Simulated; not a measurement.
# Magnetic state of ReCl6 from several starts

A self-consistent run ends on one state, which hangs on the start. Several orders of ReCl6 are therefore started and their energies compared.

Calculated with an electronic-structure code; PBEsol with U = 1.2 eV on Re d; plane-wave spin-polarised DFT, collinear, default PAW files, self-consistent single point.

### Step 1. The starting structure

It takes space group R-3 (No. 148, trigonal). Conventional cell: a = 6.096 Å, b = 6.096 Å, c = 16.656 Å, α = 90.00°, β = 90.00°, γ = 120.00°. Nearest to Re lie 6 Cl at 2.29 Å. Nearest to Cl lie 1 Re at 2.29 Å. Farther neighbours and most contacts between anions are not listed.

### Step 2. Run 1 (ferro +)

The first start has every moment pointing the same way.

Contents of input.yaml:

```yaml
crystal:
  lattice:
    - [3.0482406539, 1.7599025621, 5.5520544822]
    - [-3.0482406539, 1.7599025621, 5.5520544822]
    - [0.0, -3.5198051242, 5.5520544822]
  atoms:
    - { symbol: Re, position: [0.0, 0.0, 0.0], spin: 2.0 }
    - { symbol: Cl, position: [0.61790708, 0.23108985, 0.91394466] }
    - { symbol: Cl, position: [0.23108985, 0.91394466, 0.61790708] }
    - { symbol: Cl, position: [0.91394466, 0.61790708, 0.23108985] }
    - { symbol: Cl, position: [0.38209292, 0.76891015, 0.08605534] }
    - { symbol: Cl, position: [0.76891015, 0.08605534, 0.38209292] }
    - { symbol: Cl, position: [0.08605534, 0.38209292, 0.76891015] }
magnetization:
  spin_polarized: true
kpoints:
  mp_grid: { grid: [6, 6, 6] }
hamiltonian:
  xc: pbesol
  hubbard:
    sites: [{ species: Re, l: d, u_eff: 1.2 }]
    projectors: ortho-atomic
scf:
  occupations: { method: fermi_dirac, width: 0.1 }
checkpoint:
  write: ground.run
  compress: false
  write_wavefunctions: false
  write_every: 100000
```

Started as:

```bash
dft run input.yaml --threads 4 --pin off --max-ram 8192MiB --backend cpu --events-out ev --progress --plain --runs-dir out
```

Numbers of over 12 decimals in the logs are rounded to 6 here.

What it wrote:

```text
Engine: dft, aarch64-unknown-linux-gnu
Pseudopotentials: kind: paw
Pseudopotential: Re, paw, valence charge 15, recommended cutoff 420 eV (normal), Re.paw
Pseudopotential: Cl, paw, valence charge 7, recommended cutoff 420 eV (normal), Cl.paw
Functional definition: PBEsol
  exchange = pbesol_x
  correlation = pbesol_c
Crystal: 7 atoms, lattice volume = 178.708 Å³
Basis set: ecut = 420 eV, 3457 PW (Γ)
Bands: 37, of which v1, the nominal top of the filled ones, is band 29 counted from 1 (28 counted from 0)
Symmetry: 6 space group operations
Space group: R-3 (ITA 148), of the structure as read, at distance tolerance 5.6e-5 Å
Magnetic group: BNS 148.17 (UNI 1247), of the structure as read, at distance tolerance 5.6e-5 Å
k-points: 40 of 216
Non-local potential: Re, projectors of the file, l = 0: 3, l = 1: 2, l = 2: 2, l = 3: 1
Non-local potential: Cl, projectors of the file, l = 0: 2, l = 1: 2, l = 2: 2
PAW form: soft (Blöchl's): semilocal exchange-correlation on the pseudo side does not see the compensation charge
PAW frozen core: Re, regenerated for the run's functional, and the local potential with it (the file was generated under x = pbe(κ = 0.804, μ = 0.219515), c = pbe(β = 0.066725))
PAW frozen core: Cl, regenerated for the run's functional, and the local potential with it (the file was generated under x = pbe(κ = 0.804, μ = 0.219515), c = pbe(β = 0.066725))
PAW one-centre angular grid: Re, 590 points (default); XC on 64 Gauss nodes
PAW one-centre angular grid: Cl, 110 points (default); XC on 64 Gauss nodes
Initial density: superposition of atomic densities (chi_scale 0.1, normalization cell, long waves kept (reshape's long-wave potential 0.04 eV rms))
Starting moments: Σ|m| = 2 μB on 1 of 7 sites
Initial wavefunctions: pseudopotential atomic-orbital guess
Functional: x = pbesol(κ = 0.804, μ = 0.123457), c = pbesol(β = 0.046)
SCF iter   1: F=—  HF=-17105.973082 eV  |F-HF|=—  |Δ(HF+E_count)|=         —  Δρ=3.94e-2 (↑1.98e-2 ↓3.94e-2)  dr2=1.15e1  dr2_m=7.22e-1  M=1.046 μB ∫|m|=1.327 μB  β_m=0.30  ethr=3.10e-3  ⟨swp⟩=7.8  Hψ=13641  notcnv=0  defer=15
preconditioner: auto → Kerker (q_TF=auto, 2.255 Å⁻¹)  [metal: Δε(μ)=0.024 eV  Ē_g=10.452 eV  σ=0.100 eV  W_gap=0.06  n_scr=32 (ndim 8)  ℏωp=19.4 eV  f_vac=0.032  D(μ)=4.26/eV (n_scr^D=26)]
spin=Collinear: Kerker preconditioning applied to the charge; magnetization (m = ρ↑ − ρ↓) channel mixes plain (no charge-response kernel on spin).
SCF iter   2: F=—  HF=-17104.871715 eV  |F-HF|=—  |Δ(HF+E_count)|=    1.10e0  Δρ=2.08e-2 (↑1.65e-2 ↓2.08e-2)  dr2=2.11e0  dr2_m=3.88e-1  M=0.995 μB ∫|m|=1.257 μB  β_m=0.30  ethr=3.10e-3  ⟨swp⟩=3.0  Hψ=5092  notcnv=0  defer=116
SCF iter   3: F=—  HF=-17104.630171 eV  |F-HF|=—  |Δ(HF+E_count)|=   2.42e-1  Δρ=1.34e-2 (↑1.34e-2 ↓1.25e-2)  dr2=5.54e-1  dr2_m=2.06e-1  M=0.995 μB ∫|m|=1.229 μB  β_m=0.30  ethr=3.10e-3  ⟨swp⟩=2.0  Hψ=3108  notcnv=0  defer=116
SCF iter   4: F=—  HF=-17104.520432 eV  |F-HF|=—  |Δ(HF+E_count)|=   1.10e-1  Δρ=9.08e-3 (↑9.08e-3 ↓7.67e-3)  dr2=5.31e-2  dr2_m=1.06e-1  M=0.995 μB ∫|m|=1.219 μB  β_m=0.30  ethr=9.72e-4  ⟨swp⟩=3.0  Hψ=5179  notcnv=0  defer=117
SCF iter   5: F=—  HF=-17104.536458 eV  |F-HF|=—  |Δ(HF+E_count)|=   1.60e-2  Δρ=6.39e-3 (↑5.55e-3 ↓6.39e-3)  dr2=2.72e-2  dr2_m=5.55e-2  M=0.993 μB ∫|m|=1.207 μB  β_m=0.30  ethr=9.32e-5  ⟨swp⟩=2.3  Hψ=4782  notcnv=0  defer=117
SCF iter   6: F=—  HF=-17104.547640 eV  |F-HF|=—  |Δ(HF+E_count)|=   1.12e-2  Δρ=4.53e-3 (↑4.11e-3 ↓4.53e-3)  dr2=4.06e-3  dr2_m=2.97e-2  M=0.992 μB ∫|m|=1.195 μB  β_m=0.30  ethr=4.77e-5  ⟨swp⟩=1.8  Hψ=4112  notcnv=0  defer=117
SCF iter   7: F=—  HF=-17104.555378 eV  |F-HF|=—  |Δ(HF+E_count)|=   7.74e-3  Δρ=3.39e-3 (↑3.39e-3 ↓2.98e-3)  dr2=2.57e-3  dr2_m=1.63e-2  M=0.991 μB ∫|m|=1.185 μB  β_m=0.30  ethr=7.13e-6  ⟨swp⟩=2.4  Hψ=5045  notcnv=0  defer=117
Mixer restart at iter 7: flushing history
spin-set hold released at iteration 7 (site moments contracting): the magnetisation degrees of freedom join the quasi-Newton model from the next iteration; the mixer history was flushed
SCF iter   8: F=—  HF=-17104.558769 eV  |F-HF|=—  |Δ(HF+E_count)|=   3.39e-3  Δρ=2.43e-3 (↑2.43e-3 ↓2.27e-3)  dr2=1.15e-3  dr2_m=8.85e-3  M=0.991 μB ∫|m|=1.177 μB  β_m=0.65  ethr=4.51e-6  ⟨swp⟩=1.0  Hψ=2843  notcnv=0  defer=117
SCF iter   9: F=—  HF=-17104.563649 eV  |F-HF|=—  |Δ(HF+E_count)|=   4.88e-3  Δρ=4.42e-4 (↑4.42e-4 ↓1.47e-4)  dr2=6.17e-4  dr2_m=1.18e-4  M=0.987 μB ∫|m|=1.152 μB  β_m=0.63  ethr=2.01e-6  ⟨swp⟩=2.0  Hψ=4868  notcnv=0  defer=117
[...]
iter 14 did not close the SCF: its close was put off for a magnetic moment that had not settled (scf_convergence_deferred on its scf_iter line)
SCF iter  14: F=-17104.563942 eV  HF=-17104.563942 eV  |F-HF|=5.71e-9  |Δ(HF+E_count)|=   2.29e-7  Δρ=1.40e-6 (↑1.40e-6 ↓1.07e-6)  dr2=2.06e-8  dr2_m=1.00e-9  M=0.985 μB ∫|m|=1.139 μB  β_m=0.99  ethr=1.75e-10  ⟨swp⟩=3.0  Hψ=6357  notcnv=0
SCF iter  15: F=-17104.563942 eV  HF=-17104.563942 eV  |F-HF|=2.23e-9  |Δ(HF+E_count)|=   1.04e-8  Δρ=5.82e-7 (↑5.82e-7 ↓4.68e-7)  dr2=2.53e-9  dr2_m=2.25e-10  M=0.985 μB ∫|m|=1.139 μB  ethr=3.62e-11  ⟨swp⟩=1.0  Hψ=7820  notcnv=0
SCF 1 converged in 15 iterations: F = -17104.563942 eV  dr2 = 2.53e-9
  greatest PAW one-centre occupation: 1.000 electrons in one spin orbital (limit 2), on the Re atom at site 0 (counted from 0), in its partial waves of l = 0
Symmetry: 2 space group operations
k-points: 112 of 216
Initial density: read from a saved state, or passed on in memory by an earlier SCF of this step, an earlier step, the calling program or the single point that the run made first
Starting moments: Σ|m| = 2 μB on 1 of 7 sites; this step starts from the density that it was given
SCF iter   1: F=—  HF=-17104.063735 eV  |F-HF|=—  |Δ(HF+E_count)|=         —  Δρ=8.27e-3 (↑8.27e-3 ↓3.00e-3)  dr2=5.15e-2  dr2_m=4.90e-2  M=0.925 μB ∫|m|=1.075 μB  ethr=1.75e-6  ⟨swp⟩=1.0  Hψ=62913  notcnv=0
preconditioner: auto → Kerker (q_TF=auto, 2.255 Å⁻¹)  [metal: Δε(μ)=0.003 eV  Ē_g=10.634 eV  σ=0.100 eV  W_gap=0.01  n_scr=32 (ndim 8)  ℏωp=19.4 eV  f_vac=0.042  D(μ)=3.35/eV (n_scr^D=14)]
spin=Collinear: Kerker preconditioning applied to the charge; magnetization (m = ρ↑ − ρ↓) channel mixes plain (no charge-response kernel on spin).
SCF iter   2: F=—  HF=-17104.560424 eV  |F-HF|=—  |Δ(HF+E_count)|=         —  Δρ=1.11e-3 (↑7.74e-4 ↓1.11e-3)  dr2=5.01e-3  dr2_m=9.85e-4  M=0.977 μB ∫|m|=1.111 μB  ethr=1.75e-6  ⟨swp⟩=1.0  Hψ=35901  notcnv=0
SCF iter   3: F=—  HF=-17104.563970 eV  |F-HF|=—  |Δ(HF+E_count)|=   3.55e-3  Δρ=1.43e-4 (↑1.43e-4 ↓8.86e-5)  dr2=2.12e-4  dr2_m=4.19e-6  M=0.986 μB ∫|m|=1.141 μB  ethr=1.75e-6  ⟨swp⟩=1.0  Hψ=21421  notcnv=0
SCF iter   4: F=—  HF=-17104.563942 eV  |F-HF|=—  |Δ(HF+E_count)|=   2.78e-5  Δρ=3.56e-5 (↑3.56e-5 ↓2.67e-5)  dr2=6.41e-6  dr2_m=7.74e-7  M=0.985 μB ∫|m|=1.140 μB  ethr=3.72e-7  ⟨swp⟩=1.0  Hψ=17472  notcnv=0
SCF iter   5: F=—  HF=-17104.563942 eV  |F-HF|=—  |Δ(HF+E_count)|=   1.56e-7  Δρ=2.98e-6 (↑2.98e-6 ↓2.77e-6)  dr2=4.56e-8  dr2_m=5.96e-9  M=0.985 μB ∫|m|=1.139 μB  ethr=1.75e-10  ⟨swp⟩=2.2  Hψ=24496  notcnv=0
SCF iter   6: F=-17104.563942 eV  HF=-17104.563942 eV  |F-HF|=1.45e-9  |Δ(HF+E_count)|=   1.42e-8  Δρ=4.82e-7 (↑4.07e-7 ↓4.82e-7)  dr2=1.80e-9  dr2_m=3.79e-11  M=0.985 μB ∫|m|=1.139 μB  ethr=8.01e-11  ⟨swp⟩=1.0  Hψ=22993  notcnv=0
SCF iter   7: F=-17104.563942 eV  HF=-17104.563942 eV  |F-HF|=1.43e-9  |Δ(HF+E_count)|=  7.28e-12  Δρ=4.79e-7 (↑4.06e-7 ↓4.79e-7)  dr2=1.78e-9  dr2_m=3.90e-11  M=0.985 μB ∫|m|=1.139 μB  ethr=3.15e-12  ⟨swp⟩=1.0  Hψ=28905  notcnv=0
SCF 2 converged in 7 iterations: F = -17104.563942 eV  dr2 = 1.78e-9
an SCF from another whole filling of 1 corrected shell (3 electrons), with 4 of the crystal's symmetry operations given up (112 k-points in place of 40), reached no lower state that the run goes on to. This is no proof of a minimum. Whole fillings of corrected shells: 1 of 1 tried, 0 with no close
SCF converged after 15 iterations
Magnetization: 0.9853 μB (28.9927 up, 28.0073 down)
Absolute magnetization: 1.1365 μB (∫|ρ↑−ρ↓|, with the PAW one-centre terms)
Spin contamination: 0.0301 ħ² per cell (⟨S²⟩ above its minimum at these occupations)
Per-site moments (μB) at R_I (Å): [(0.628491, 0.943111), (0.00689593, 0.943111), (0.00689593, 0.943111), (0.00689593, 0.943111), (0.00689593, 0.943111), (0.00689593, 0.943111), (0.00689593, 0.943111)]
Free energy (F): -17104.563942 eV
Harris-Foulkes:  -17104.563942 eV  (|F-HF|=2.23e-9)
Internal energy: -17104.440560 eV  (E = F + TS)
E sigma→0 (E₀):  -17104.502251 eV
Entropy (-TS):   -0.123383 eV (-17.626 meV/atom)
Fermi energy:    3.245443 eV
--- Per-component energies (eV) ---
  E_band       = -521.884162
  E_kinetic    = 1494.381148
  E_local      = -3890.456370  (includes V_loc(G=0)·N_el)
  E_nonlocal   = 224.027667
  E_hartree    = 1399.641634
  E_xc         = -1029.435024
  E_vxc        = -1022.018604  (∫ρ·V_xc dr)
  E_hubbard    = 1.426720  (on-site DFT+U / exact-exchange correction)
  E_vhub       = -0.302559  (the Hubbard potential's part of the band-sum identity)
  E_paw        = -12379.684997  (= ΣΔE_a)
  E_vpaw       = -126.800910  (= ΣTr[D̂ρ^β])
  E_aug_tail   = 0.000491  (compensation charges beyond the density's cutoff)
  E_ewald      = -2925.045684
  E_core_change = 0.703854  (= ΣΔE_core)
  E_smearing   = -0.123383  (= −TS)
  E_closure    = 0.000000  (closes the sum)
  Σ components = -17104.563942   (vs F -17104.563942, Δ=0.00e0)
Occupation matrices written to <dir>
```

Run time: 2.4 min. Hardware: 4 threads of Arm Neoverse V1, shared host; peak memory 3.1 GiB.

Site moment by atom:

```tsv
atom	site moment (μB)
Re1	0.628
Cl2	0.007
Cl3	0.007
Cl4	0.007
Cl5	0.007
Cl6	0.007
Cl7	0.007
```

The run ends ferromagnetic, with moments up to 0.628 μB.

### Step 3. Order 2, typed as antiferro q=(0,0,1/2) +−

Wavevectors q are in fractions of the reciprocal vectors of the first cell as typed.

Opposed moments come next; the k mesh has the same density, so that energies compare.

The shells start from the occupation matrices of the lowest run so far, in the hope that the orders share one orbital state.

This order needs a doubled cell of 14 atoms.

Contents of input.yaml:

```yaml
crystal:
  lattice:
    - [3.0482406539, 1.7599025621, 5.5520544822]
    - [-3.0482406539, 1.7599025621, 5.5520544822]
    - [0.0, -7.0396102484, 11.1041089644]
  atoms:
    - { symbol: Re, position: [0.0, 0.0, 0.0], spin: 2.0 }
    - { symbol: Re, position: [0.0, 0.0, 0.5], spin: -2.0 }
    - { symbol: Cl, position: [0.61790708, 0.23108985, 0.45697233] }
    - { symbol: Cl, position: [0.61790708, 0.23108985, 0.95697233] }
    - { symbol: Cl, position: [0.23108985, 0.91394466, 0.30895354] }
    - { symbol: Cl, position: [0.23108985, 0.91394466, 0.80895354] }
    - { symbol: Cl, position: [0.91394466, 0.61790708, 0.115544925] }
    - { symbol: Cl, position: [0.91394466, 0.61790708, 0.615544925] }
    - { symbol: Cl, position: [0.38209292, 0.76891015, 0.04302767] }
    - { symbol: Cl, position: [0.38209292, 0.76891015, 0.54302767] }
    - { symbol: Cl, position: [0.76891015, 0.08605534, 0.19104646] }
    - { symbol: Cl, position: [0.76891015, 0.08605534, 0.69104646] }
    - { symbol: Cl, position: [0.08605534, 0.38209292, 0.384455075] }
    - { symbol: Cl, position: [0.08605534, 0.38209292, 0.884455075] }
magnetization:
  spin_polarized: true
kpoints:
  mp_grid: { grid: [6, 6, 3] }
hamiltonian:
  xc: pbesol
  hubbard:
    occupation_matrices:
      a0_more:
        matrix:
          - [0.6938, 0.0, 0.0, 0.0, 0.0]
          - [0.0, 0.5631, 0.0, 0.0788, -0.0015]
          - [0.0, 0.0, 0.5631, -0.0015, -0.0788]
          - [0.0, 0.0788, -0.0015, 0.618, 0.0]
          - [0.0, -0.0015, -0.0788, 0.0, 0.618]
      a0_less:
        matrix:
          - [0.41, 0.0, 0.0, 0.0, 0.0]
          - [0.0, 0.4602, 0.0, -0.0341, 0.002]
          - [0.0, 0.0, 0.4602, 0.002, 0.0341]
          - [0.0, -0.0341, 0.002, 0.4368, 0.0]
          - [0.0, 0.002, 0.0341, 0.0, 0.4368]
    sites:
      - { site: 0, l: d, u_eff: 1.2, starting_ns: [{ spin: up, occupation_matrix: a0_more }, { spin: down, occupation_matrix: a0_less }] }
      - { site: 1, l: d, u_eff: 1.2, starting_ns: [{ spin: up, occupation_matrix: a0_less }, { spin: down, occupation_matrix: a0_more }] }
    projectors: ortho-atomic
scf:
  occupations: { method: fermi_dirac, width: 0.1 }
  lower_state_search: "off"
checkpoint:
  write: ground.run
  compress: false
  write_wavefunctions: false
  write_every: 100000
```

What it wrote:

```text
[...]
Crystal: 14 atoms, lattice volume = 357.415 Å³
Basis set: ecut = 420 eV, 6935 PW (Γ)
Bands: 73, of which v1, the nominal top of the filled ones, is band 57 counted from 1 (56 counted from 0)
Symmetry: 2 space group operations
[...]
k-points: 56 of 108
[...]
Starting moments: Σ|m| = 4 μB on 2 of 14 sites
Starting magnetic order: antiferromagnet; a translation exchanges its spin sublattices: spin-degenerate at every k-point
[...]
SCF iter   1: F=—  HF=-34212.181840 eV  |F-HF|=—  |Δ(HF+E_count)|=         —  Δρ=3.26e-2 (↑3.26e-2 ↓3.26e-2)  dr2=2.46e1  dr2_m=1.65e0  M=0.000 μB ∫|m|=2.372 μB  β_m=0.30  ethr=3.10e-3  ⟨swp⟩=7.3  Hψ=16716  notcnv=0  defer=201
[...]
SCF iter  16: F=-34209.084172 eV  HF=-34209.084172 eV  |F-HF|=1.89e-10  |Δ(HF+E_count)|=   4.63e-9  Δρ=2.53e-7 (↑2.53e-7 ↓2.53e-7)  dr2=1.72e-9  dr2_m=7.12e-11  M=0.000 μB ∫|m|=2.013 μB  ethr=1.08e-11  ⟨swp⟩=1.0  Hψ=11198  notcnv=0
SCF 1 converged in 16 iterations: F = -34209.084172 eV  dr2 = 1.72e-9
[...]
SCF converged after 16 iterations
Magnetization: 0.0000 μB (57.0000 up, 57.0000 down)
Absolute magnetization: 2.0101 μB (∫|ρ↑−ρ↓|, with the PAW one-centre terms)
[...]
Per-site moments (μB) at R_I (Å): [(0.550792, 0.943111), (-0.550792, 0.943111), (-0.0052317, 0.943111), (0.0052317, 0.943111), (-0.016150, 0.943111), (0.016150, 0.943111), (0.013247, 0.943111), (-0.013247, 0.943111), (0.0052317, 0.943111), (-0.0052317, 0.943111), (0.016150, 0.943111), (-0.016150, 0.943111), (-0.013247, 0.943111), (0.013247, 0.943111)]
Free energy (F): -34209.084172 eV
[...]
Internal energy: -34208.783023 eV  (E = F + TS)
E sigma→0 (E₀):  -34208.933597 eV
Entropy (-TS):   -0.301149 eV (-21.511 meV/atom)
Fermi energy:    3.271967 eV
[...]
--- Specified on-site occupations, and those of the state reported ---
  electrons in the specified blocks: 10.5200 specified, 10.5290 found
  site 1 (l=d) ↓: largest change of an orbital's occupation 0.0353; electrons 3.0560 specified, 3.0044 found; spectral distance 0.0333
  site 0 (l=d) ↑: largest change of an orbital's occupation 0.0353; electrons 3.0560 specified, 3.0044 found; spectral distance 0.0333
[...]
Occupation matrices written to <dir>
```

Wall time 35 s (4 threads); peak memory 2.5 GiB.

Site moment by atom:

```tsv
atom	site moment (μB)
Re1	0.551
Re2	-0.551
Cl3	-0.005
Cl4	0.005
Cl5	-0.016
Cl6	0.016
Cl7	0.013
Cl8	-0.013
Cl9	0.005
Cl10	-0.005
Cl11	0.016
Cl12	-0.016
Cl13	-0.013
Cl14	0.013
```

The run ends antiferromagnetic, with moments up to 0.551 μB, 3.12 meV an atom above the first run in free energy.

### Step 4. Energies of the orders

Lowest of the starts tried; no proof of the ground state. Ranking, by row:

```tsv
typed order	final state	order kept	energy over the lowest (meV an atom)	energy (meV a magnetic atom)	largest moment (μB)	net moment (μB a cell)	atoms
ferro +	ferromagnetic	yes	0	0	0.628	0.985	7
antiferro q=(0,0,1/2) +-	antiferromagnetic	yes	3.122	21.86	0.551	0	14
```

### Step 5. Results

| Property | Result |
| --- | --- |
| lowest state found | ferromagnetic (typed ferro +) |
| largest site moment in that state | 0.628 μB |
| net moment a cell in that state | 0.99 μB |
| next state | antiferromagnetic, 21.9 meV a magnetic atom higher |

In words: Of the runs that finished, the ferromagnetic state from the start «ferro +» lies lowest, with moments up to 0.628 μB, 22 meV a magnetic atom below the next, an antiferromagnetic state. These are free energies at a smearing of 0.1 eV; extrapolated to zero width the step to the next state is 35.5 meV a magnetic atom.

Caveats: Only free energies at a smearing of 0.1 eV are compared; with states at the Fermi level the differences shift at zero width. Only 2 distinct collinear end states were compared; further patterns, canted and longer-period orders are not in the ranking. The cell is a computed entry of a database, at its computed volume; whether it is the phase that this substance takes at low temperature was not checked, so the results belong to this structure alone. The self-consistent state leaves out spin–orbit coupling, though moments sit on 4d or 5d atoms.

[Logs and program files are shortened in this print: banners, set-up blocks, solver, clock and traceback lines can be left out without a mark of their own.]

[Logs are printed without paths, hosts, clocks, repeated set-up lines and the standing remarks that a program may print on its own settings, such as how far it seeks lower states.]

[Hosts, paths, dates, database ids (printed as entryN), source tags and the programs' standing remarks are cut or masked in the printed files.]

[Where a cell is said to come from a database of computed structures, the database is the Materials Project.]
